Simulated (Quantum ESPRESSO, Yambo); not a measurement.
# CaF2 (Fluorite): G0W0 with Yambo, start to end, part 2 of 2

Wanted: ground state, empty states, screening and self-energy for CaF2 (Fluorite).

Quantum ESPRESSO 7.5 and Yambo 5.3.0; PBE and many-body steps on it, plane waves. Known limits of the many-body steps: not at the basis limit; coarse k mesh.

So far. Step 2 (Ground state): The gap is indirect, with the least direct gap 0.25 eV higher. Step 3 (Bands along the symmetry lines): The gap is 7.332 eV, as in the run before at this level.

## (4) Empty states on the mesh, 4×4×4 mesh, 72 bands

Level of this step: DFT, PBE, plane waves, norm-conserving pseudopotentials (Quantum ESPRESSO).

The sums over transitions need many empty states on a uniform mesh; this step solves for them.

The input, pw.in:

```
&control
  calculation = 'nscf'
  prefix = 'x'
  outdir = 'o'
  pseudo_dir = 'pseudo'
/
&system
  ibrav = 0
  nat = 3
  ntyp = 2
  ecutwfc = 72.0
  nbnd = 72
  force_symmorphic = .true.
/
&electrons
  conv_thr = 1e-9
  electron_maxstep = 80
  diago_full_acc = .true.
  diago_thr_init = 5e-6
/
ATOMIC_SPECIES
  Ca 40.078 Ca.upf
  F 18.998 F.upf
CELL_PARAMETERS angstrom
  0.0000000000 2.7310000000 2.7310000000
  2.7310000000 0.0000000000 2.7310000000
  2.7310000000 2.7310000000 -0.0000000000
ATOMIC_POSITIONS crystal
  Ca 0.0000000000 0.0000000000 0.0000000000
  F 0.2500000000 0.2500000000 0.2500000000
  F 0.7500000000 0.7500000000 0.7500000000
K_POINTS automatic
  4 4 4 0 0 0
```

Run with:

```bash
$ OMP_NUM_THREADS=1 mpirun -n 8 pw.x -nk 4 -in pw.in > pw.out
```

Log:

```text
[banner, memory and clock lines left out]
Program PWSCF v.7.5 starts

     Atomic positions and unit cell read from directory:
     o/x.save/

     Message from routine setup:
     using ibrav=0 with symmetry is DISCOURAGED, use correct ibrav instead

     bravais-lattice index     =            0
     lattice parameter (alat)  =       7.2985  a.u.
     unit-cell volume          =     274.9107 (a.u.)^3
     number of atoms/cell      =            3
     number of atomic types    =            2
     number of electrons       =        24.00
     number of Kohn-Sham states=           72
     kinetic-energy cutoff     =      72.0000  Ry
     charge density cutoff     =     288.0000  Ry
     Exchange-correlation= PBE
                           (   1   4   3   4   0   0   0)

     celldm(1)=   7.298533  celldm(2)=   0.000000  celldm(3)=   0.000000
     celldm(4)=   0.000000  celldm(5)=   0.000000  celldm(6)=   0.000000

     crystal axes: (cart. coord. in units of alat)
               a(1) = (   0.000000   0.707107   0.707107 )
               a(2) = (   0.707107   0.000000   0.707107 )
               a(3) = (   0.707107   0.707107  -0.000000 )

     reciprocal axes: (cart. coord. in units 2 pi/alat)
               b(1) = ( -0.707107  0.707107  0.707107 )
               b(2) = (  0.707107 -0.707107  0.707107 )
               b(3) = (  0.707107  0.707107 -0.707107 )
     Pseudo is Norm-conserving + core correction, Zval = 10.0
     Generated using ONCVPSP code by D. R. Hamann
     Using radial grid of 1766 points,  6 beta functions with:
     Pseudo is Norm-conserving + core correction, Zval =  7.0
     Generated using ONCVPSP code by D. R. Hamann
     Using radial grid of  832 points,  5 beta functions with:
     Ca               10.00    40.07800     Ca( 1.00)
     F                 7.00    18.99800     F ( 1.00)

     48 Sym. Ops., with inversion, found

   Cartesian axes

     site n.     atom                  positions (alat units)
         1        Ca     tau(   1) = (   0.0000000   0.0000000   0.0000000  )
         2        F      tau(   2) = (   0.3535534   0.3535534   0.3535534  )
         3        F      tau(   3) = (   1.0606602   1.0606602   1.0606602  )

     number of k points=     8
                       cart. coord. in units 2pi/alat
        k(    1) = (   0.0000000   0.0000000   0.0000000), wk =   0.0312500
        k(    2) = (   0.1767767   0.1767767  -0.1767767), wk =   0.2500000
        k(    3) = (  -0.3535534  -0.3535534   0.3535534), wk =   0.1250000
[...]
k(    7) = (  -0.7071068   0.0000000   0.0000000), wk =   0.0937500
        k(    8) = (  -0.7071068   0.3535534   0.0000000), wk =   0.1875000

     Dense  grid:    22659 G-vectors     FFT dimensions: (  40,  40,  40)

     The potential is recalculated from file :
     o/x.save/charge-density

     Starting wfcs are   13 randomized atomic wfcs +   59 random wfcs

     Band Structure Calculation

     End of band structure calculation

          k = 0.0000 0.0000 0.0000 (  2741 PWs)   bands (ev):

   -32.6355 -16.4595 -15.6891 -13.5664 -13.5664 -13.5664   1.3054   1.3054
     1.3054   3.1429   3.1429   3.1429  10.7279  12.5857  12.5857  14.6273
    14.6273  14.6273  20.3814  20.3814  20.3814  26.2920  27.0395  27.0395
[...]
k = 0.1768 0.1768-0.1768 (  2842 PWs)   bands (ev):

[...]
k =-0.3536-0.3536 0.3536 (  2824 PWs)   bands (ev):

[...]
62.0817  62.0817  63.9110  63.9110  65.9999  67.5485  67.5917  67.5917
    68.3565  69.6073  69.6073  71.6329  72.0080  72.0080  72.9380  74.1633

          k = 0.3536 0.0000 0.0000 (  2858 PWs)   bands (ev):

     [... further k-points ...]

     highest occupied, lowest unoccupied level (ev):     3.3957   10.7279

     XML data file, pseudopotentials, collected wavefunctions
```

Elapsed: 2.4 s, on 8 MPI ranks of Arm Neoverse V2, shared host; peak memory 0.41 GiB.

This step gave:

- gap: 7.332 eV
- k of the valence top: 0, -0.5, -0.5
- k of the conduction bottom: 0, 0, 0
- least direct gap: 7.585 eV
- k points computed: 8
- lowest point of the top converged band, above the valence top: 69.7871 eV

On this mesh the gap is 7.332 eV.

## (5) Conversion and set-up

This step: Yambo 5.3.0; conversion and set-up on PBE, plane waves, norm-conserving pseudopotentials.

The states are converted to the many-body program's format and the q mesh is built.

Run with:

```bash
$ (cd o/x.save; p2y > p2y.log; mv SAVE ../..); yambo > setup.log
```

Log:

```text
 Yambo, version 5.3.0

 [02] CORE Variables Setup
 =========================

  [02.01] Unit cells
  ==================

  Cell kind             :  FCC
  Atoms in the cell     :  Ca  F
  number of Ca atoms    :  1
  number of F  atoms    :  2

  List of atomic masses
  Mass of Ca    :  40.07800
  Mass of F     :  18.99800

  List of atomic coordinates    : [cc]
  Ca1       :  0.000000  0.000000  0.000000  order 1
  F1       :  2.580421  2.580421  2.580421  order 2
  F2       :  7.741263  7.741263  7.741263  order 3

  Alat factors          :  5.160842  5.160842  5.160842 [a.u.]
  Direct lattice volume :  274.9107 [a.u.]
  Direct lattice vectors:  A[ 1 ]  A[ 2 ]  A[ 3 ]
   A[ 1 ]:  0.000000  1.000000  1.000000  [iru]
   0.000000  5.160842  5.160842  [cc]
   A[ 2 ]:  1.000000  0.000000  1.000000  [iru]
   5.160842  0.000000  5.160842  [cc]
   A[ 3 ]:  1.000000  1.000000 -0.000000  [iru]
   5.160842  5.160842 -0.000000  [cc]

  Recip. lattice volume :  0.902294 [a.u.]
  Recip. lattice vectors:  B[ 1 ]  B[ 2 ]  B[ 3 ]
   B[ 1 ]: -0.500000  0.500000  0.500000  [iku]
  -0.608736  0.608736  0.608736  [cc]
   B[ 2 ]:  0.500000 -0.500000  0.500000  [iku]
   0.608736 -0.608736  0.608736  [cc]
   B[ 3 ]:  0.500000  0.500000 -0.500000  [iku]
   0.608736  0.608736 -0.608736  [cc]

  [02.02] Symmetries
  ==================

  Inversion symmetry    : yes
  Spatial inversion     : yes
  Inversion index       :  25
  K-space Time-reversal : no
  Magnetic symmetries   : no
  Group table correct   : yes
  Symmetries units      :  [cc]

   [S  1]:   1.0000     -0.23930E-16 -0.23930E-16 -0.23930E-16   1.0000      0.23930E-16  0.23930E-16  0.23930E-16   1.0000
   [S  2]:  -1.0000      0.23930E-16 -0.23930E-16  0.23930E-16  -1.0000      0.23930E-16 -0.23930E-16 -0.23930E-16   1.0000
   [S  3]:  -1.0000     -0.23930E-16  0.23930E-16  0.23930E-16   1.0000     -0.23930E-16 -0.23930E-16  0.23930E-16  -1.0000
[...]
[... 36 further rows ...]
   [S 47]: -0.23930E-16   1.0000      0.23930E-16  0.23930E-16 -0.23930E-16  -1.0000       1.0000      0.23930E-16 -0.23930E-16
   [S 48]: -0.23930E-16  -1.0000     -0.23930E-16  0.23930E-16  0.23930E-16   1.0000       1.0000     -0.23930E-16  0.23930E-16

  [02.03] Reciprocal space
  ========================

  nG shells         :  261
  nG charge         :  22659
  nG WFs            :   3507
  nC WFs            :  2874
  G-vecs. in first 26 shells:  [ Number ]
     1    9   15   27   51   59   65   89  113
    137   169   181   229   259   283   307   331   339
    387   411   459   531   537   561   609   645
  ...
  Shell energy in first 26 shells:  [ mHa ]
    0.00000      555.840      741.120      1482.24      2038.08      2223.36      2964.48      3520.32      3705.60
    4446.72      5002.56      5928.96      6484.80      6670.08      7411.20      7967.04      8152.32      8893.44
[...]
Grid dimensions      :   4   4   4
  K lattice UC volume  :  0.014098 [a.u.]

  IBZ K-points                                      :   8
  BZ  K-points                                      :   64

  K/Q-points units:
  rlu = crystal or reduced units; cc = cartesian coordinates; iku = interal k-units

  K [1]          [rlu]:  0.000000  0.000000  0.000000
         WF components:  2741
  K [2]          [rlu]: -0.38471E-18 -0.38471E-18  0.25000
         WF components:  2842
  K [3]          [rlu]:  0.76942E-18  0.76942E-18 -0.50000
         WF components:  2824
  K [4]          [rlu]:  0.17148E-17  0.25000      0.25000
         WF components:  2858
  K [5]          [rlu]:  0.11541E-17  0.25000     -0.50000
         WF components:  2843
  [... 2 further k-points ...]
  K [8]          [rlu]:  0.250000 -0.500000 -0.250000
         WF components:  2832

  [02.05] Energies & Occupations
  ==============================

  [X] === General ===
  [X] Electronic Temperature                        :  0.000000  0.000000 [eV K]
  [X] Bosonic    Temperature                        :  0.000000  0.000000 [eV K]
  [X] Finite Temperature mode                       : no
  [X] El. density                                   :  0.58914E+24 [cm-3]
  [X] Fermi Level                                   :  3.395673 [eV]

  [X] === Gaps and Widths ===
  [X] Conduction Band Min                           :  7.332257 [eV]
  [X] Valence Band Max                              :  0.000000 [eV]
  [X] Filled Bands                                  :  12
  [X] Empty Bands                                   :   13   72
  [X] Direct Gap                                    :  7.585009 [eV]
  [X] Direct Gap localized at k                     :  1
  [X] Indirect Gap                                  :  7.332257 [eV]
  [X] Indirect Gap between kpts                     :   7   1
  [X] Last valence band width                       :  0.829783 [eV]
  [X] 1st conduction band width                     :  2.070361 [eV]

  E @ K [1]:  [eV]
  -36.03113 -19.85520 -19.08481 -16.96209 -16.96209 -16.96209  -2.09024  -2.09024
[...]
occ @ K [1]
[...]
E @ K [2]:  [eV]
[...]
occ @ K [2]
[...]
E @ K [3]:  [eV]
[...]
occ @ K [3]
[...]
E @ K [4]:  [eV]
[...]
occ @ K [4]
[...]
E @ K [5]:  [eV]
[...]
occ @ K [5]
[...]
[... 2 further k-points ...]
  E @ K [8]:  [eV]
[...]
occ @ K [8]
[...]
2.000000  2.000000  2.000000  2.000000  0.000000  0.000000  0.000000  0.000000
   0.000000  0.000000  0.000000  0.000000  0.000000  0.000000  0.000000  0.000000

 [03] Transferred momenta grid and indexing
 ==========================================

 IBZ Q-points                                      :   8
 BZ  Q-points                                      :   64

 K/Q-points units:
 rlu = crystal or reduced units; cc = cartesian coordinates; iku = interal k-units

 Q [1]          [rlu]:  0.000000  0.000000  0.000000
 Q [2]          [rlu]:  0.45732E-17  0.45732E-17  0.25000
 Q [3]          [rlu]: -0.91463E-17 -0.91463E-17 -0.50000
[...]
Q [7]          [rlu]: -0.34296E-17 -0.50000     -0.50000
 Q [8]          [rlu]:  0.250000 -0.500000 -0.250000

  [03.01] X indexes
  =================

   [03.01.01] Sigma indexes
   ========================

 [06] Game Over & Game summary
```

## (6) Screening and self-energy, 4×4×4 mesh, 72 bands, screening to 129.3 eV

Now the one-shot GW correction: screening in the RPA, then the self-energy of the levels asked for.

This step: G0W0 on PBE, plane waves, norm-conserving pseudopotentials.

The input, gw1.in:

```
HF_and_locXC
gw0
dyson
ppa
em1d
rim_cut
RandQpts= 1000000
RandGvec= 1 RL
EXXRLvcs= 72 Ry
VXCRLvcs= 288 Ry
Chimod= "HARTREE"
% BndsRnXp
 1 | 72 |
%
NGsBlkXp= 9.5 Ry
% LongDrXp
 1 | 1 | 1 |
%
% GbndRnge
 1 | 72 |
%
DysSolver= "n"
ExtendOut
PPAPntXp= 27.21138 eV
% QPkrange
 7 | 7 | 11 | 14 |
 1 | 1 | 11 | 14 |
%
```

Run with:

```bash
$ OMP_NUM_THREADS=1 mpirun -n 8 yambo -F gw1.in -J gw1 -C gw1 > gw1.log
```

Log:

```text
 Yambo, version 5.3.0

 [02] CORE Variables Setup
 =========================

  [... cell, symmetries and grids as in the set-up ...]

  [02.05] Energies & Occupations
  ==============================

  [X] === General ===
  [X] Electronic Temperature                        :  0.000000  0.000000 [eV K]
  [X] Bosonic    Temperature                        :  0.000000  0.000000 [eV K]
  [X] Finite Temperature mode                       : no
  [X] El. density                                   :  0.58914E+24 [cm-3]
  [X] Fermi Level                                   :  3.395673 [eV]

  [X] === Gaps and Widths ===
  [X] Conduction Band Min                           :  7.332257 [eV]
  [X] Valence Band Max                              :  0.000000 [eV]
  [X] Filled Bands                                  :  12
  [X] Empty Bands                                   :   13   72
  [X] Direct Gap                                    :  7.585009 [eV]
  [X] Direct Gap localized at k                     :  1
  [X] Indirect Gap                                  :  7.332257 [eV]
  [X] Indirect Gap between kpts                     :   7   1
  [X] Last valence band width                       :  0.829783 [eV]
  [X] 1st conduction band width                     :  2.070361 [eV]

 [03] Transferred momenta grid and indexing
 ==========================================

 IBZ Q-points                                      :   8
 BZ  Q-points                                      :   64

 K/Q-points units:
 rlu = crystal or reduced units; cc = cartesian coordinates; iku = interal k-units

 Q [1]          [rlu]:  0.000000  0.000000  0.000000
 Q [2]          [rlu]:  0.45732E-17  0.45732E-17  0.25000
 Q [3]          [rlu]: -0.91463E-17 -0.91463E-17 -0.50000
 Q [4]          [rlu]:  0.17148E-17  0.25000      0.25000
 Q [5]          [rlu]:  0.35773E-17  0.25000      0.50000
 Q [6]          [rlu]: -0.91463E-17  0.25000     -0.25000
 Q [7]          [rlu]: -0.34296E-17 -0.50000     -0.50000
 Q [8]          [rlu]:  0.250000 -0.500000 -0.250000

 [04] Coloumb potential Random Integration (RIM)
 ===============================================

  [04.01] RIM initialization
  ==========================

  * Diagonal components only detected *

  8 x (sBL volume)        :  0.112787 [a.u.]
  sBZ random points       :  1000000
  Points outside the sBZ  :   7968281
  RL volume               :  0.902294 [a.u.]
  Integrated volume       :  0.905885 [a.u.]

  [04.02] RIM integrals
  =====================

  Gamma point sphere radius             :  0.087640 [a.u.]
  Points outside the sphere             :   800476
  [Int_sBZ(q=0) 1/q^2]*(Vol_sBZ)^(-1/3) =:  7.776341
                                 should be <:  7.795600

  Summary of Coulomb integrals for non-metallic bands |Q|[au] RIM/Bare

  Q [1] 0.100000E-4 0.997530 * Q [2] 0.263591 1.070250
  Q [4] 0.304368 1.068537 * Q [6] 0.430442 1.029264
  Q [5] 0.504738 1.023645 * Q [3] 0.527181 1.020007
  Q [7] 0.608736 1.016961 * Q [8] 0.680588 1.014075

 [05] Dipoles
 ============

  [05.01] Setup: observables and procedures
  =========================================

 [06] Dynamic Dielectric Matrix (PPA)
 ====================================

 [SLK-Inversion]  Pools        :  2
 [SLK-Inversion]  BLACS grid   :  2  2

 [WR./gw1//ndb.pp]---------------------------------------------------------------
  Brillouin Zone Q/K grids (IBZ/BZ)                :    8   64    8   64
  RL vectors                                       :   3527 [WF]
  Coulomb cutoff potential                         : none
  Electronic Temperature                           :  0.000000 [K]
  Bosonic    Temperature                           :  0.000000 [K]
  PPA    diel. fun.  energies                      : Perdew, Burke & Ernzerhof(X)+Perdew, Burke & Ernzerhof(C)
  wavefunctions                                    : Perdew, Burke & Ernzerhof(X)+Perdew, Burke & Ernzerhof(C)
  Global Gauge                                     : length
  X matrix size                                    :  169
  X band range                                     :    1   72
  X e/h energy range                               : -1.000000 -1.000000 [eV]
  X Time ordering                                  : R
  X Hxc Kernel                                     : HARTREE
  X Drude frequency                                :  0.000000  0.000000
  X poles                                          :  100.0000 [o/o]
  RL vectors in the sum                            :   3527
  [r,Vnl] included                                 : yes
  Field direction                                  :  0.577350E-5  0.577350E-5  0.577350E-5
  BZ energy Double Grid                            : no
  BZ energy DbGd points                            : 0
  BZ Q point size factor                           : -1.000000
  X Optical Averaged directions                    : none

 [07] Local Exchange-Correlation + Non-Local Fock
 ================================================

 [VXC] Plane waves :  22659
 [EXS] Plane waves :  2837

 QP @ state[ 1 ] K range:  1  1
 QP @ state[ 1 ] b range:  11  14
 QP @ state[ 2 ] K range:   7   7
 QP @ state[ 2 ] b range:  11  14

 [xc] Functional : Perdew, Burke & Ernzerhof(X)+Perdew, Burke & Ernzerhof(C)
 [xc] LIBXC used to calculate xc functional
  PP Number of Atomic Species                      :  2
  NLCC RL compoments                               :  22659
  PP Number of Atomic Species                      :  2
  NLCC RL compoments                               :  22659

 [xc] E_xc :  -14.53482 [Ha]
      E_xc :  -29.06965 [Ry]

  Local XC kind (lXC) : Perdew, Burke & Ernzerhof(X)+Perdew, Burke & Ernzerhof(C)
  Non-Local XC kind (nlXC) : Hartree-Fock

  Corrections @ K [1] :  [eV]
 <11|nlXC|11> = -30.27463 -0.14291E-16 <11|lXC|11> = -22.74377 -0.56645E-15
 <12|nlXC|12> = -30.27463  0.88548E-17 <12|lXC|12> = -22.74378  0.18882E-15
 <13|nlXC|13> = -5.124457 -0.17162E-17 <13|lXC|13> = -9.285611 -0.56645E-15
 <14|nlXC|14> = -7.273268 -0.10894E-17 <14|lXC|14> = -14.76294  0.000000

  Corrections @ K [7] :  [eV]
 <11|nlXC|11> = -30.05487  0.16550E-17 <11|lXC|11> = -22.57273 -0.18882E-15
 <12|nlXC|12> = -30.68656 -0.24812E-16 <12|lXC|12> = -23.18222  0.18882E-15
 <13|nlXC|13> = -7.394845 -0.31319E-18 <13|lXC|13> = -13.31172 -0.23086E-15
 <14|nlXC|14> = -8.417154  0.83332E-18 <14|lXC|14> = -15.90133  0.000000

 [08] Dyson equation: Newton solver
 ==================================

  [08.01] G0W0 (W PPA)
  ====================

  [  GW  ] Bands range     :    1   72
  [GW/PPA] G damping       :  0.100000 [eV]

  QP @ state[ 1 ] K range:  1  1
  QP @ state[ 1 ] b range:  11  14
  QP @ state[ 2 ] K range:   7   7
  QP @ state[ 2 ] b range:  11  14

   Sc/G bands                                       :    1   72
   Sc/G damping                                     :  0.100000 ev
   Sc bands terminator                              : no
   Sx RL components                                 :  2837

   QP @ state[ 1 ] K range                          :  1  1
   QP @ state[ 1 ] b range                          :  11  14
   QP @ state[ 2 ] K range                          :   7   7
   QP @ state[ 2 ] b range                          :  11  14
   GF energies kind                                 : Perdew, Burke & Ernzerhof(X)+Perdew, Burke & Ernzerhof(C)
   GF WF`s kind                                     : Perdew, Burke & Ernzerhof(X)+Perdew, Burke & Ernzerhof(C)
   Xs energies kind                                 : Perdew, Burke & Ernzerhof(X)+Perdew, Burke & Ernzerhof(C)
   Xs WF`s kind                                     : Perdew, Burke & Ernzerhof(X)+Perdew, Burke & Ernzerhof(C)

 [11] Game Over & Game summary
```

This step gave:

- G0W0 gap on the points computed: 10.23 eV
- starting gap on the mesh: 7.332 eV
- k of the valence top: 0, -0.5, -0.5
- k of the conduction bottom: 0, 0, 0
- least direct G0W0 gap on the computed points: 10.55 eV
- Z at the valence top: 0.8170
- Z at the conduction bottom: 0.8913

The gap on the mesh goes from 7.33 eV to 10.23 eV, a correction of +2.89 eV.

Limits: finite bands, cutoff and mesh; coarse k mesh. v1 is the top filled band, c1 the lowest empty one. The levels before and after the correction (eV, zero at the valence-band top of each column):

```csv
,conduction bottom,valence top
Kohn-Sham,7.33,0.00
G0W0,10.23,0.00
```

```csv
,level,energy (eV)
Kohn-Sham,Γ v2-v1,-0.253
Kohn-Sham,Γ c1,7.332
Kohn-Sham,Γ c2,9.190
Kohn-Sham,(0 -0.5 -0.5) v2,-0.358
Kohn-Sham,(0 -0.5 -0.5) v1,0.000
Kohn-Sham,(0 -0.5 -0.5) c1,8.145
Kohn-Sham,(0 -0.5 -0.5) c2,9.541
G0W0,Γ v2-v1,-0.326
G0W0,Γ c1,10.225
G0W0,Γ c2,14.454
G0W0,(0 -0.5 -0.5) v2,-0.415
G0W0,(0 -0.5 -0.5) v1,0.000
G0W0,(0 -0.5 -0.5) c1,12.545
G0W0,(0 -0.5 -0.5) c2,14.863
```

## (7) Where the time went

Times are wall times on the hardware named with each run, good to a factor of about two.

```
                          step   time  memory (GiB)
                  ground state  2.6 s          0.46
bands along the symmetry lines  2.8 s          0.42
      empty states on the mesh  2.4 s          0.41
```

## (8) Results

```yaml
pbe_gap: 7.33 eV, indirect
g0w0_gap_on_the_mesh: 10.23 eV
gw_settings: 4×4×4 mesh, 72 bands, screening to 129.3 eV, Godby-Needs plasmon pole
known_limits: not at the basis limit; coarse k mesh
```

What this shows: G0W0 moves the gap on the mesh from 7.33 eV to 10.23 eV (+2.89 eV), with Z of 0.82 and 0.89 at the edges. Only 2 of the mesh's irreducible points were corrected, so a valley elsewhere could overtake. The dearest step here is «screening and self-energy». Bands and cutoff are finite, so the gap is not at the basis limit. The miss can reach some tenths of an eV and take either sign; the mesh is an error of its own. In the G0W0 run levels were corrected at 2 k points alone, so a gap called «on the mesh» is the least over those, and an edge elsewhere would be missed. The 4×4×4 mesh is coarse for this cell, which bears on the long-range parts of exchange and screening.

[Paths, hosts, dates, memory and timing lines, banners, echoed tables and standing remarks are left out of the program output.]

[Logs are printed without paths, hosts, clocks, repeated set-up lines and the standing remarks that a program may print on its own settings, such as how far it seeks lower states.]

[Runs of the session that timed out or met a known fault of the program may be left out.]

[Hosts, paths, dates, database ids (printed as entryN), source tags and the programs' standing remarks are cut or masked in the printed files.]
